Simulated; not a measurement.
# The self-interstitial Ga_i (4-fold void) in Ga2O3 (R-3c) at charge +1, part 2 of 2

Wanted: the geometry of Ga_i (4-fold void) at charge +1 in Ga2O3 (R-3c), and the states that it brings. We take a cell of 80 host atoms with 1 Ga put in.

Plane-wave PAW DFT, PBEsol; relaxation and single points of a defect supercell at fixed charge in a uniform background.

So far: The starting structure; Geometry, PBEsol.

**3. Single point on the relaxed structure**

Level of this step: plane-wave PAW DFT, PBEsol; single point of a charged defect supercell on the structure relaxed with PBEsol; PAW set soft_1.

The relaxed structure is kept and the sampling changed to a 2×2×2 shifted mesh. This run also reports how far each state near the gap is spread.

The sampling is now a 2×2×2 shifted mesh.

Contents of qp1.point/input.yaml:

```yaml
crystal:
  checkpoint: "../qp1.relax.run"
  host: checkpoint
total_charge: 1
basis:
  ecutwfc: 420
  xc_grid: 2
hamiltonian:
  xc: pbesol
  pseudopotentials: { kind: paw, paw: { folder: soft_1 }, xc_functional: pbe }
kpoints:
  mp_grid: { grid: [2, 2, 2], shift: [0.5, 0.5, 0.5] }
scf:
  occupations: { method: fermi_dirac, width: 0.01 }
  max_iter: 60
output:
  forces: true
  eigenvalues: true
  charged_corrections:
    epsilon: [4.48, 4.48, 4.34]
    static_epsilon: [13.08, 13.08, 18.82]
    defect_position: [0.043095, 0.488884, 0.447135]
  eigenstates: { localisation: true }
  populations: true
  band_densities: [{ bands: [v1, v1] }, { bands: [c1, c1] }]
  write_density: true
  write_potential: true
  volumetric_format: npy
checkpoint:
  read: "../qp1.relax.run"
  write: "../qp1.point.run"
  compress: false
  write_wavefunctions: false
  write_every: 100000
```

Launch:

```sh
> dft run input.yaml --threads 4 --pin off --max-ram 15073MiB --backend cpu --events-out ev --progress --plain --runs-dir out
```

Numbers of over 12 decimals in the logs are rounded to 6 here.

The program printed:

```text
[...]
crystal.checkpoint: the structure is that of <dir>, a `relax` run, at its step 6: its result, under pbesol at a charge of 1 e; 81 atoms read, 0 with a starting moment; crystal.structure_sha256 for this input is
[...]
Crystal: 81 atoms, lattice volume = 776.784 Å³
Basis set: ecut = 420 eV, 15215 PW (Γ), exchange–correlation on 144×144×144 points (8 copies of the dense FFT grid, shifted against one another)
Bands: 439, of which v1, the nominal top of the filled ones, is band 358 counted from 1 (357 counted from 0)
Symmetry: 1 space group operations
[...]
k-points: 4 of 8 (time reversal used)
[...]
Stability of the state it starts from, as read at its close in the unpolarized treatment: not read negative (Ritz values of 1 − χ₀K, real part plus size of imaginary part, from 1.0 to 1.3, by its mixing steps under no symmetry)
[...]
iter 1 solved again at ethr=1.18e-6 eV; its pass at ethr=3.10e-3 eV (dr2=8.45e-3 eV) is discarded
[...]
SCF iter   7: F=-150484.289702 eV  HF=-150484.289702 eV  |F-HF|=9.75e-9  |Δ(HF+E_count)|=   2.17e-8  Δρ=2.27e-6  dr2=3.04e-8  ethr=1.40e-11  ⟨swp⟩=10.5  Hψ=11470  notcnv=0
SCF 1 converged in 7 iterations: F = -150484.289702 eV  dr2 = 3.04e-8
[...]
SCF converged after 7 iterations
Free energy (F): -150484.289702 eV
[...]
Internal energy: -150484.289702 eV  (E = F + TS)
E sigma→0 (E₀):  -150484.289702 eV
Fermi energy:    13.617870 eV
[...]
--- Forces (eV/Å), atoms counted from 1 ---
  atom   1  Ga    -0.01911689    -0.01940025    -0.00729899
  atom   2  Ga    -0.04452192    -0.02369158     0.00556543
  [... 5 atoms left out ...]
  atom   8  O      0.09238701    -0.03000152    -0.01003208
  [... 8 atoms left out ...]
  atom  17  O      0.01996746    -0.09628676     0.01089451
  [... 6 atoms left out ...]
  atom  24  Ga    -0.00289685    -0.04815083    -0.01147525
  [... 1 atom left out ...]
  atom  26  O      0.07493516     0.06239321     0.01175575
  [... 14 atoms left out ...]
  atom  41  Ga     0.00138713     0.00188427     0.00560309
  [... 18 atoms left out ...]
  atom  60  O     -0.07450395    -0.06584111    -0.01087736
  [... 8 atoms left out ...]
  atom  69  O     -0.01572835     0.09591738    -0.00955162
  [... 5 atoms left out ...]
  atom  75  O     -0.09248777     0.03246040     0.01207429
  [... 5 atoms left out ...]
  atom  81  Ga    -0.00146723     0.00052279    -0.00125392
  max |Σ_I F_I| component: 1.35e-7 eV/Å
[...]
F Makov-Payne    = n/a  (the rows are of the electrons' constant alone; dft place-levels tells what screens the charge)
[...]
--- Band table (eV) ---
[...]
[... further k-points left out ...]
--- Löwdin populations: 81 sites ---
  site symbol       q [e]
     0     Ga     11.9850
     1     Ga     11.9907
  [... 5 atoms left out ...]
     7      O      6.6353
  [... 8 atoms left out ...]
    16      O      6.6353
  [... 6 atoms left out ...]
    23     Ga     11.9907
  [... 1 atom left out ...]
    25      O      6.6353
  [... 14 atoms left out ...]
    40     Ga     12.0087
  [... 18 atoms left out ...]
    59      O      6.6353
  [... 8 atoms left out ...]
    68      O      6.6353
  [... 5 atoms left out ...]
    74      O      6.6353
  [... 5 atoms left out ...]
    80     Ga     12.0288
  spilling = 0.002435 (of n_electrons = 716.000000)
--- Band densities, each state counted as filled ---
  window                                       electrons  max residual (eV)  cut levels
  bands: [v1, v1]                               2.000000             3.5e-9           0
  bands: [c1, c1]                               2.000000             7.9e-5           0
```

Elapsed: 2.6 min, on 4 threads of Arm Neoverse V1, shared host; peak memory 5.9 GiB.

Under PBEsol at a 2×2×2 shifted mesh the largest force component on this structure is 0.10 eV/Å.

From eigenstates.tsv, first k-point; energies on the run's zero. The participation number counts the atoms that a state is spread over, of 81; bands count from 0.

```
spin  band  energy (eV)  occupation  participation  largest share on  share
both   352        9.063        2.00           42.8               O78   0.04
both   353        9.065        2.00           32.1               O29   0.09
both   354        9.065        2.00           32.1                O6   0.09
both   355        9.096        2.00           24.6               O29   0.11
both   356        9.097        2.00           24.2                O6   0.11
both   357       12.265        2.00           80.1              Ga34   0.02
both   358       14.090        0.00           78.5              Ga34   0.02
both   359       15.069        0.00           42.0              Ga34   0.06
both   360       15.254        0.00           60.5              Ga81   0.04
both   361       15.261        0.00           57.9              Ga51   0.04
both   362       15.262        0.00           57.9              Ga62   0.04
```

Under PBEsol at the first k-point of a 2×2×2 shifted mesh, the highest filled state is spread over 80 of 81 atoms, and the lowest empty one, 1.83 eV above it, is spread over 79 of 81 atoms.

Valence electrons by atom (Löwdin), nearest atoms first, with the excess over far atoms of the same element, which can also hold differences between inequivalent host sites (the log counts sites from 0):

```
atom  distance from the centre (Å)  electrons  excess
Ga81                          0.52     12.029   0.045
  O8                          1.70      6.635  -0.004
 O26                          1.74      6.635  -0.004
 O69                          1.74      6.635  -0.004
Ga41                          2.29     12.009   0.025
 O17                          2.30      6.635  -0.004
 O60                          2.30      6.635  -0.004
 O75                          2.33      6.635  -0.004
```

Smooth density of the highest filled band in the ac plane at fractional y = 0.489, through the centre, with atoms of O and Ga within 0.45 Å of it.

Values in units of 1e-2 Å⁻³, 13 rows by 16 columns, each cell a mean:
```
 0.1  0.1  0.1  0.4  0.2  0.4  0.5  0.4  0.2  0.1  0.1  0.4  0.2  0.5  0.5  0.3
 0.2  0.1  0.1  0.7  1.0  0.2  0.4  0.4  0.2  0.1  0.1  1.1  1.5  0.3  0.6  0.5
 0.3  0.1  0.1  0.1  0.2  0.1  0.1  0.2  0.1  0.1  0.2  0.2  0.3  0.1  0.2  0.4
 0.2  0.3  0.1  0.1  0.2  0.1  0.1  0.1  0.1  0.2  0.2  0.2  0.2  0.1  0.1  0.1
 0.1  0.5  0.4  0.6  2.4  0.4  0.1  0.1  0.1  0.4  0.4  0.3  1.6  0.5  0.2  0.1
 0.4  0.6  0.6  0.3  1.1  0.7  0.1  0.1  0.2  0.4  0.6  0.3  1.4  1.7  0.2  0.4
-0.8  0.5  0.2  0.2  0.3  0.4  0.3  0.2  0.1  0.1  0.1  0.2  0.2  0.3  0.4  0.2
 0.5  0.4  0.3  1.7  0.4  0.6  0.6  0.4  0.1  0.1  0.2  1.7  0.7  0.6  0.9  0.7
 0.1  0.1  0.2  0.3  0.3  0.2  0.5  0.4  0.1  0.1  0.1  0.5  0.8  0.1  0.6  0.5
 0.2  0.1  0.1  0.1  0.2  0.2  0.1  0.1  0.1  0.1  0.1  0.1  0.1  0.1  0.1  0.2
 0.2  0.4  0.1  0.9  1.0  0.1  0.1  0.1  0.1  0.2  0.1  0.5  0.6  0.1  0.1  0.1
 0.2  0.5  0.5  0.5  2.3  0.5  0.1  0.1  0.2  0.4  0.3  0.5  2.0  0.4  0.0  0.1
 0.1  0.3  0.4  0.2  0.2  0.2  0.1  0.2  0.2  0.3  0.4  0.2  0.2  0.2  0.1  0.1
```
Columns run along a (10.7 Å), rows up along c (10.7 Å). Atoms in or near the plane, at fractional coordinates: O at (0.27, 0.13), O at (0.29, 0.62), O at (0.21, 0.38), O at (0.23, 0.88), O at (0.77, 0.12), O at (0.79, 0.62), O at (0.71, 0.38), O at (0.73, 0.87), Ga at (0.00, 0.50).

Smooth density of the lowest empty band in the ac plane at fractional y = 0.489, through the centre, with atoms of O and Ga within 0.45 Å of it.

Ten even steps from '0' (-1.13 × 1e-2 Å⁻³) to '9' (4.06 × 1e-2 Å⁻³), each cell a mean:
```
222222222233332222222222222222
222222332223333222223432233332
222222454222333222223674223332
222222233222222222222354222332
222222222222222222222222222222
222222222222222222222222222222
222222222222222222222222222222
222222233222222222222232222222
222322258732222222322257522222
223332237732222222332237942222
233332222322222222332223432222
023222222222222222222222222221
122222222233222222222222223332
322224532233332222223432233333
222223553223332222223653223333
222222232222332222222343222332
222222222222222222222222222222
222222222222222222222222222222
222222222222222222222222222222
222222344222222222222233222222
222322379522222222222367322222
222332247632222223332256422222
222232222322222223332223222222
222222222222222222222222222222
```
Columns run along a (10.7 Å), rows up along c (10.7 Å). Atoms in or near the plane, at fractional coordinates: O at (0.27, 0.13), O at (0.29, 0.62), O at (0.21, 0.38), O at (0.23, 0.88), O at (0.77, 0.12), O at (0.79, 0.62), O at (0.71, 0.38), O at (0.73, 0.87), Ga at (0.00, 0.50).

Electrostatic potential energy in the ac plane at fractional y = 0.489, through the centre, with atoms of O and Ga within 0.45 Å of it. With pseudopotentials it is smooth inside the atoms' cores, unlike the true potential.

Values in eV, 13 rows by 16 columns, each cell a mean:
```
 14  15  11  -5   4   3   9   7  14  15  10  -3   6   3   9   7
  9  15  14 -10 -19   5   9   6   9  15  13 -14 -17   5   9   6
  9  13  14  12   6  12  10   6  10  14  14  11   4  12  10   6
 10   9  12  10   9  13  14  12  10  11  14  12  11  13  14  12
  8   2   3  -3 -22  -1  15  13   4   3   6   0 -17   3  10   9
  6   5   4   7  -6 -11  13  15  11   5   2   7 -10 -13   3   9
 15   6   8   9  10   3   6  12  15  13   8   8  10   6   5  10
  6   3   4 -18  -1   4  14   7  12  15   4 -20  -3   2   4   4
 11  12  12   4   2  11   6   4   8  14  14  -3  -7   6   4   3
 11  14  14  12  12  13  13  11  11  13  14  12  12  13  11   9
  6   6  11  -4  -5  12  14  12   6   6  11  -3  -1  13  15  12
  7   4   3  -2 -23  -5  15  14   6   4   3  -5 -24  -2  15  14
 14   8   4   9   7   4  11  14  13   7   4   9   4   3  11  15
```
Columns run along a (10.7 Å; values clipped at the 3rd and 97th percentile), rows up along c (10.7 Å). Atoms in or near the plane, at fractional coordinates: O at (0.27, 0.13), O at (0.29, 0.62), O at (0.21, 0.38), O at (0.23, 0.88), O at (0.77, 0.12), O at (0.79, 0.62), O at (0.71, 0.38), O at (0.73, 0.87), Ga at (0.00, 0.50).

**4. Results**

```
charge                                                                 : +1
total moment                                                           : none, the run has no spin polarisation
energy gained in the first finished relaxation of this state as set up : 10.14 eV, from the start as set up
largest displacement from the places given at the start                : 0.51 Å
neighbours of Ga81                                                     : O 1.97, O 1.97, O 1.97, O 1.97, O 1.97, O 1.97 Å
highest filled state at the first k-point                              : spread over 80 of 81 atoms
lowest empty state at the first k-point                                : 1.83 eV above it, spread over 79 of 81 atoms
```

At charge +1 the cell relaxes by 10.14 eV from its start (a figure that depends in part on that start) in its first finished relaxation; after the last one (PBEsol) atoms stand up to 0.51 Å from the places given at the start; at the first k-point the highest filled state is spread over 80 of 81 atoms and the lowest empty one lies 1.83 eV above it. The energy fell by 10.138 eV from the randomly displaced start; against the sites as typed, Ga81 ends farthest off, by 0.51 Å, once the mean shift is taken out. Keep in mind: PBEsol makes the gap too small and tends to spread out bound carriers.

[Logs are printed without paths, hosts, clocks, repeated set-up lines and the standing remarks that a program may print on its own settings, such as how far it seeks lower states.]

[Hosts, paths, dates, database ids (printed as entryN), source tags and the programs' standing remarks are cut or masked in the printed files.]

[A defect's name tells the site on which it was built; relaxed atoms can leave that site.]

[For some hosts the program warned that the k-mesh of the response run may be too coarse for force constants and the static dielectric constant; such warnings are not shown here.]
